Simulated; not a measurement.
## Predicting a coupling of FeCo (Wairauite) from a short series in isotropic strain

One exchange coupling of FeCo (Wairauite) was computed for several values of isotropic strain. Fit a simple law to all rows but one, and predict the row left out.

Program: an electronic-structure code. Level of theory: PBEsol; plane-wave spin-polarised DFT, collinear, default PAW files, exchange couplings from one run's states. Results are calculated unless marked as measured.

## (1) Starting point

It takes space group Pm-3m (No. 221, cubic). Conventional cell: a = 2.857 Å, b = 2.857 Å, c = 2.857 Å, α = 90.00°, β = 90.00°, γ = 90.00°. Nearest to Fe lie 8 Co at 2.47 Å. Nearest to Co lie 8 Fe at 2.47 Å. Farther neighbours are not listed.

## (2) The reference run

input.yaml

```yaml
crystal:
  lattice:
    - [2.857, 0.0, 0.0]
    - [0.0, 2.857, 0.0]
    - [0.0, 0.0, 2.857]
  atoms:
    - { symbol: Fe, position: [0.5, 0.5, 0.5], spin: 2.8 }
    - { symbol: Co, position: [0.0, 0.0, 0.0], spin: 1.8 }
magnetization:
  spin_polarized: true
kpoints:
  mp_grid: { grid: [14, 14, 14] }
  band_path:
    path:
      - [0.0, 0.0, 0.0]
      - [0.0, 0.5, 0.0]
      - [0.5, 0.5, 0.0]
      - [0.0, 0.0, 0.0]
      - [0.5, 0.5, 0.5]
      - [0.0, 0.5, 0.0]
      - [0.5, 0.5, 0.5]
    npoints: 11
hamiltonian:
  xc: pbesol
scf:
  occupations: { method: fermi_dirac, width: 0.1 }
  lower_state_search: "off"
output:
  write_bands: true
  eigenstates:
    nscf_kmesh: { grid: [14, 14, 14] }
    top_band: c34
    exchange_couplings: { magnetic: [{ species: Fe }, { species: Co }] }
checkpoint:
  read: ground.run
```

Run with:

```console
$ dft run input.yaml --threads 4 --pin off --max-ram 8192MiB --backend cpu --events-out ev --progress --plain --runs-dir out
```

Numbers of over 12 decimals in the logs are rounded to 6 here.

Output:

```text
[...]
k-point 0 ↑: bands = [... 13 lower, 14.8184, 15.9313, 15.9313, 17.0083, 17.0083, 17.0083, 26.6974, 26.6974, ... 2 higher]
  k-point 1 ↑: bands = [... 13 lower, 14.8448, 15.8895, 15.9479, 16.9288, 16.9288, 16.9800, 25.9357, 26.8864, ... 2 higher]
  k-point 2 ↑: bands = [... 13 lower, 14.9229, 15.7657, 15.9960, 16.7119, 16.7119, 16.8965, 24.3205, 27.4306, ... 2 higher]
  k-point 119 ↓: bands = [... 13 lower, 15.6772, 18.4592, 18.4592, 19.3970, 19.3970, 26.1891, 26.1891, 26.1891, ... 2 higher]
[key lines of the parts left out:]
SCF converged after 2 iterations
Magnetization: 4.5234 μB (18.7617 up, 14.2383 down)
Free energy (F): -9541.872398 eV
Fermi energy:    17.865624 eV
```

Run time: 3.7 min. Hardware: 4 threads of Arm Neoverse V1, shared host; peak memory 1.3 GiB; 15 min of CPU time.

The state is ferromagnetic, the couplings are taken by the formula for constrained moments, and E = −Σ J_ij e_i·e_j over ordered pairs of unit vectors. The series follows the Fe–Co pairs at 2.47 Å that are the strongest in this run. The other runs scale the cell and the atoms with it by 1 + ε, without relaxing, and converge the same order anew.

## (3) The series

| strain ε (%) | J (meV) | mean-field temperature (K) | largest moment (μB) | cheapest rotation on the mesh | gap |
| --- | --- | --- | --- | --- | --- |
| -4 | 42.81 | 2453 | 2.61 | not negative | none |
| -2 | 41.15 | 2434 | 2.71 | not negative | none |
| 0 | 39.12 | 2378 | 2.80 | not negative | none |
| +2 | ? | ? | ? | ? | ? |
| +4 | 34.75 | 2182 | 2.94 | not negative | none |

The cheapest rotation is the lowest energy of a small turn of the moments; a negative one marks a state that is not the lowest by its couplings. Wanted: J at strain ε = +2 %.

## (4) The fit

J is a net of several terms, and no law is assured; as a first guess try a power of the distance, |J| ∝ d^(−n), a straight line of ln|J| against ln(1 + ε): ln|J| = a + b ln(1 + ε), with n = −b.

| x = ln(1 + ε) | y = ln\|J\| | x − x̄ | y − ȳ | fit |
| --- | --- | --- | --- | --- |
| -0.04082 | 3.757 | -0.0354 | 0.0846 | 3.766 |
| -0.02020 | 3.717 | -0.0148 | 0.0450 | 3.711 |
| 0 | 3.667 | 0.00545 | -0.00557 | 3.658 |
| 0.03922 | 3.548 | 0.0447 | -0.124 | 3.554 |

With x̄ = -0.005451 and ȳ = 3.672, least squares gives b = Σ(x − x̄)(y − ȳ)/Σ(x − x̄)² = -2.641 and a = ȳ − b x̄ = 3.658. At x = 0.01980 the line gives y = 3.606, so J = 36.8 meV.

## (5) What came out

```json
{
  "J predicted by the fit": "36.8 meV",
  "J of the withheld run": "36.8 meV",
  "mean-field temperature of the withheld run": "2281 K",
  "largest moment of the withheld run": "2.87 μB",
  "its cheapest rotation and gap": "not negative, none"
}
```

What this shows: The fit predicts 36.8 meV, and the withheld run gave 36.8 meV: a miss of under 1 %. The line holds the rows used within 1 % of J. The mean exponent is n = 2.6; between neighbouring rows it runs from 1.9 to 3.0.

What this leaves open: Computed site moments are counted inside spheres whose size follows the cell. Atoms were strained with the cell and not relaxed. Temperatures are mean-field values for classical spins, which lie above the model's own transition. Against total energies, these couplings put the other orders at 278 meV («antiferro q=(0,0,1/2) +−+−», self-consistent 225) and 314 meV («antiferro q=(0,1/2,1/2) +−+−», self-consistent 268) a magnetic atom above «ferro ++» (free energies at a smearing of 0.1 eV; pairs out to 8.1 Å, the last 1 Å of which moves the sums by up to 1.5 meV; q in fractions of the reciprocal vectors of the smallest cell). The cell is a database entry; whether it is the phase that this substance takes at low temperature was not checked, so the results belong to this structure alone. The program's own search for lower states was off in the run that this rests on.

[Logs and program files are shortened in this print: banners, set-up blocks, solver, clock and traceback lines can be left out without a mark of their own.]

[Logs are printed without paths, hosts, clocks, repeated set-up lines and the standing remarks that a program may print on its own settings, such as how far it seeks lower states.]

[Hosts, paths, dates, database ids (printed as entryN), source tags and the programs' standing remarks are cut or masked in the printed files.]

[Where a cell is said to come from a database of computed structures, the database is the Materials Project.]
